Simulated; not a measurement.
# The ZnS/ZnSe superlattice along [001]: levels across the interface, part 2 of 2

Wanted: how the levels line up in the ZnS/ZnSe superlattice along [001].

DFT, LDA, plane-wave PAW, default files, scalar-relativistic.

So far. Step 3 (Layer-resolved bands, DOS and potential): The largest force component on a free atom is 0.001 eV/Å, so the atoms are at rest for these settings too.

## Step 4: An end member: ZnS

System of this step: ZnS. It takes space group I-4m2 (No. 119, tetragonal). The conventional cell has a = 3.821 Å, b = 3.821 Å, c = 5.162 Å, α = 90.00°, β = 90.00°, γ = 90.00°. Nearest to Zn lie 4 S at 2.31 Å. Nearest to S lie 4 Zn at 2.31 Å. Farther neighbours and most contacts between anions are not listed.

The pure end member fixes one end of the scale.

input.yaml

```yaml
crystal:
  lattice:
    - [3.8212050455, 0.0, 0.0]
    - [0.0, 3.8212050455, 0.0]
    - [0.0, 0.0, 5.1616523017]
  atoms:
    - { symbol: Zn, position: [0.0, 0.0, 0.0] }
    - { symbol: S, position: [0.5, 0.0, 0.25] }
    - { symbol: Zn, position: [0.5, 0.5, 0.5] }
    - { symbol: S, position: [0.0, 0.5, 0.75] }
kpoints:
  mp_grid: { grid: [8, 8, 6] }
scf:
  occupations: { method: fermi_dirac, width: 0.02 }
  n_extra_bands: 8
hamiltonian:
  xc: lda
  pseudopotentials: { kind: paw }
output:
  forces: true
  stress: true
  write_potential: true
  volumetric_format: []
  dos:
    projected: true
    de: 0.05
    e_range: [-30, 12]
    nscf_kmesh: { grid: [12, 12, 10] }
```

On the command line:

```sh
> dft run input.yaml --threads 3 --pin off --max-ram 8192MiB --backend cpu --events-out ev --progress --plain --runs-dir out
```

The job ended after 13 s (3 threads of Intel Xeon at 2.80GHz (Skylake/Cascade Lake), shared host; peak memory 0.46 GiB).

Numbers from this step:

| Item | Value |
| --- | --- |
| free energy | -8234.8603 eV |
| Fermi energy | 7.196 eV |
| symmetry operations | 16 |
| pressure | -1.257 GPa |
| gap on the k-mesh | 1.954 eV |
| share of occupied states in no projected shell | 0.0114 of the occupied states in the window |

Maxima picked by a test of local sharpness, so broad peaks and shoulders can be missing; peaks within 0.45 eV of a curve's cut are left out. Valence peaks, by row:

```tsv
photon energy (eV)	binding energy (eV)	height (% of the maximum within 13 eV)	main shell	its share (%)
21.2	6.423	100	Zn 3d	82.61
21.2	5.023	30.46	S 3p	68.59
21.2	1.873	53.09	S 3p	94.76
40.8	12.42	4.644	S 3s	74.02
40.8	6.373	100	Zn 3d	98.49
150	6.373	100	Zn 3d	98.9
1487	12.42	12.62	S 3s	87.06
1487	6.373	100	Zn 3d	97.43
5415	12.47	67.26	S 3s	91.44
5415	6.373	100	Zn 3d	90.38
5415	5.023	28.46	Zn 4s	38.04
```

From the valence-band maximum. The planar mean, electrostatic potential by z:

```tsv
z (Å)	planar mean, electrostatic potential (eV)
0.00	-3.27
0.14	-3.14
0.29	-2.79
0.57	-2.28
0.72	-2.44
0.86	-2.66
1.00	-2.87
1.15	-3.05
1.43	-3.05
1.58	-2.87
1.72	-2.66
1.86	-2.44
2.01	-2.28
2.29	-2.79
2.44	-3.14
2.58	-3.27
2.72	-3.14
3.01	-2.40
3.15	-2.28
3.30	-2.44
3.44	-2.66
3.58	-2.87
3.87	-3.09
4.01	-3.05
4.16	-2.87
4.30	-2.66
4.44	-2.44
4.73	-2.40
4.87	-2.79
5.02	-3.14
```

The spectra weight each projected shell by its atomic cross section (Dirac–Hartree–Slater) and angular factor, for unpolarised light with the analyser at 54.7° from the beam. Broadening, on top of any smearing of the DOS itself: a Gaussian of 0.45 eV and a Lorentzian of 0.1 eV plus 0.08 times the binding energy (full widths), Fermi edge at 77 K. Curves are cut 10 eV under the photon energy, above any shell that the free atom's threshold puts out of reach, or at the lower edge of the window: 11.2 eV at 21.2 eV, 15.1 eV at 40.8 eV, 15.1 eV at 150 eV, 15.1 eV at 1486.7 eV and 15.1 eV at 5414.7 eV. Dipole terms alone, which is rough above 3 keV; no background, satellites or final-state effects.

Share of each shell in the spectrum's area (%), by photon energy:

```tsv
shell	21.2 eV	40.8 eV	150 eV	1486.7 eV	5414.7 eV
Zn 4s	0.1	0.4	0.2	2.1	10.5
Zn 3d	40.8	87.0	91.0	76.0	40.2
S 3s	0.0	4.4	2.2	12.5	39.8
S 3p	58.9	8.2	6.6	9.2	9.2
```

## Step 5: An end member: ZnSe

System of this step: ZnSe. The structure is tetragonal, space group I-4m2 (No. 119). The conventional cell has a = 3.821 Å, b = 3.821 Å, c = 5.760 Å, α = 90.00°, β = 90.00°, γ = 90.00°. Nearest to Zn lie 4 Se at 2.39 Å. Se has 4 Zn at 2.39 Å nearest. Farther neighbours and most contacts between anions are not listed.

input.yaml, the sections that differ from step 4:

```yaml
crystal:
  lattice:
    - [3.8212050455, 0.0, 0.0]
    - [0.0, 3.8212050455, 0.0]
    - [0.0, 0.0, 5.7598572244]
  atoms:
    - { symbol: Zn, position: [0.0, 0.0, 0.0] }
    - { symbol: Se, position: [0.5, 0.0, 0.25] }
    - { symbol: Zn, position: [0.5, 0.5, 0.5] }
    - { symbol: Se, position: [0.0, 0.5, 0.75] }
output:
  forces: true
  stress: true
  write_potential: true
  volumetric_format: []
  dos:
    projected: true
    de: 0.05
    e_range: [-30, 12]
    nscf_kmesh: { grid: [12, 12, 8] }
# kpoints, scf, hamiltonian: as in step 4
```

Wall time 15 s (3 threads); peak memory 0.52 GiB.

Numbers from this step:

- free energy: -17261.6592 eV
- Fermi energy: 8.309 eV
- pressure: 1.848 GPa
- gap on the k-mesh: 1.248 eV
- share of occupied states in no projected shell: 0.0113 of the occupied states in the window

This run's widths, added to any smearing of the DOS itself: Gaussian 0.45 eV, Lorentzian 0.1 eV plus 0.03 an eV of depth. The intensity by binding energy, zero at the valence-band maximum; values in % of the maximum within 13 eV:

```tsv
binding energy (eV)	21.2 eV	40.8 eV	60 eV	1486.7 eV	5950 eV
-1.0	1.07	0.176	0.107	0.233	0.335
-0.5	1.80	0.251	0.133	0.342	0.509
0.0	7.89	0.793	0.265	1.15	1.85
0.5	34.9	3.14	0.792	4.69	7.81
1.0	73.1	6.44	1.50	9.71	16.4
1.5	93.9	8.26	1.91	12.5	21.4
2.0	99.7	8.82	2.07	13.4	23.4
2.5	92.9	8.36	2.05	12.7	22.4
3.0	75.3	7.11	1.99	10.8	19.4
3.5	48.3	5.07	1.78	7.66	13.9
4.0	22.7	3.29	1.72	4.89	9.48
4.5	28.3	4.55	2.58	6.67	12.9
5.0	51.5	7.94	4.29	11.6	22.6
5.5	39.5	7.91	5.25	10.5	16.6
6.0	17.1	15.3	14.8	15.8	9.22
6.5	53.7	76.2	76.7	76.2	30.4
7.0	75.1	81.2	80.5	81.6	33.6
7.5	15.5	15.3	15.1	15.5	7.04
8.0	3.97	3.90	3.83	4.01	2.18
8.5	1.97	1.86	1.81	1.97	1.39
9.0	1.23	1.12	1.08	1.24	1.20
9.5	0.859	0.763	0.731	0.919	1.23
10.0	0.642	0.576	0.543	0.778	1.45
10.5	0.502	0.478	0.442	0.763	1.93
11.0	0.406	0.449	0.403	0.895	2.90
11.5	-	0.518	0.445	1.34	5.22
12.0	-	0.909	0.743	2.99	13.1
12.5	-	3.15	2.49	11.9	54.7
13.0	-	5.48	4.26	21.0	97.9
13.5	-	2.80	2.14	10.6	49.5
14.0	-	1.00	0.770	3.64	16.7
14.5	-	0.404	0.322	1.32	5.81
15.0	-	0.239	0.196	0.704	2.96
```

Maxima picked by a test of local sharpness, so broad peaks and shoulders can be missing; peaks within 0.45 eV of a curve's cut are left out. Valence peaks, by row:

```tsv
photon energy (eV)	binding energy (eV)	height (% of the maximum within 13 eV)	main shell	its share (%)
21.2	6.864	82.86	Zn 3d	52.9
21.2	5.164	56.24	Se 4p	96.35
21.2	1.914	100	Se 4p	99.08
40.8	12.91	5.598	Se 4s	81.27
40.8	6.764	100	Zn 3d	97.16
40.8	5.214	8.772	Se 4p	45.62
60	12.91	4.37	Se 4s	79.46
60	6.764	100	Zn 3d	99.62
1487	12.91	21.5	Se 4s	93.19
1487	6.764	100	Zn 3d	95.07
1487	5.164	12.68	Se 4p	50.31
5950	12.91	100	Se 4s	96.73
5950	6.814	39.38	Zn 3d	70.74
5950	5.164	24.23	Se 4p	47.15
5950	1.964	23.38	Se 4p	89.23
```

From the valence-band maximum. The planar mean, electrostatic potential by z:

```tsv
z (Å)	planar mean, electrostatic potential (eV)
0.00	-3.64
0.14	-3.48
0.43	-2.53
0.58	-2.22
0.72	-2.06
1.01	-1.62
1.15	-1.55
1.30	-1.48
1.58	-1.48
1.73	-1.55
1.87	-1.62
2.16	-2.06
2.30	-2.22
2.45	-2.53
2.74	-3.48
2.88	-3.64
3.17	-3.05
3.31	-2.53
3.46	-2.22
3.74	-1.81
3.89	-1.62
4.03	-1.55
4.32	-1.45
4.46	-1.48
4.61	-1.55
4.90	-1.81
5.04	-2.06
5.18	-2.22
5.47	-3.05
5.62	-3.48
```

The spectra weight each projected shell by its atomic cross section (Dirac–Hartree–Slater) and angular factor, for linear light with the analyser at 0° from the polarisation. Broadening, on top of any smearing of the DOS itself: a Gaussian of 0.45 eV and a Lorentzian of 0.1 eV plus 0.03 times the binding energy (full widths), Fermi edge at 77 K. Curves are cut 10 eV under the photon energy, above any shell that the free atom's threshold puts out of reach, or at the lower edge of the window: 11.2 eV at 21.2 eV, 15.4 eV at 40.8 eV, 15.4 eV at 60 eV, 15.4 eV at 1486.7 eV and 15.4 eV at 5950 eV. Dipole terms alone, which is rough above 3 keV; no background, satellites or final-state effects.

How the area divides among the shells (%):

```tsv
shell	21.2 eV	40.8 eV	60 eV	1486.7 eV	5950 eV
Zn 4s	0.1	1.2	0.8	2.4	7.3
Zn 3d	11.7	74.6	92.9	57.3	11.5
Se 4s	0.0	4.6	4.3	15.9	51.7
Se 4p	88.0	19.5	2.0	24.2	29.4
```

Cross sections used, in Mb an electron:

```tsv
shell	21.2 eV	40.8 eV	60 eV	1486.7 eV	5950 eV
Zn 4s	0.018	0.047	0.040	4.0e-4	2.2e-5
Zn 3d	0.39	0.76	0.93	0.0011	5.4e-6
Se 4s	-	0.075	0.091	0.0011	6.6e-5
Se 4p	2.0	0.14	0.044	6.9e-4	1.9e-5
```

## Step 6: What came out

```yaml
valence_top_of_znse_above_that_of_zns: +0.48 eV (mean potential over one period in the middle of each side, tied to the strained bulks)
gaps_of_the_strained_bulks: ZnS 1.95 eV, ZnSe 1.25 eV
```

In words: The valence top of ZnSe above that of ZnS comes to +0.48 eV. Step by step: the mean potential in the middle of the ZnS side and of the ZnSe side, each less its bulk's mean potential counted from that bulk's valence top, puts the two valence tops at -0.32 and +0.16 eV on the superlattice's scale. A full set of core levels wasn't obtained in this session. At 21.2 eV the valence spectrum has its highest listed peaks within 10.8 eV at 1.1 eV (Se 4p), 1.5 eV (Se 4p), 2.2 eV (Se 4p), 2.7 eV (Se 4p) and 6.8 eV (mixed, Zn 3d leading). At 1486.7 eV the valence spectrum has its highest listed peaks within 13 eV at 6.5 eV (Zn 3d), 6.8 eV (Zn 3d) and 12.6 eV (mixed, Se 4s leading). The shell named is the one with most of the intensity, cross sections included, not always the one with most states there. In the main run, from 1486.7 eV towards hard X-rays the Se 4s share grows by 24 points, as its cross section falls more slowly with photon energy than those of the shells it gains on. Semilocal functionals put filled localised shells such as Zn 3d too near the top of the filled states. The offset carries the semilocal error of both valence tops and lacks spin–orbit coupling, and each side is only a few planes thick. Semilocal gaps are too small as a rule.

[Logs are printed without paths, hosts, clocks, repeated set-up lines and the standing remarks that a program may print on its own settings, such as how far it seeks lower states.]

[Hosts, paths, dates, database ids (printed as entryN), source tags and the programs' standing remarks are cut or masked in the printed files.]

[Maps of the electrostatic potential energy from the program leave out the sawtooth potential of an applied field or a dipole correction, so their vacuum need not be flat; work functions include it.]
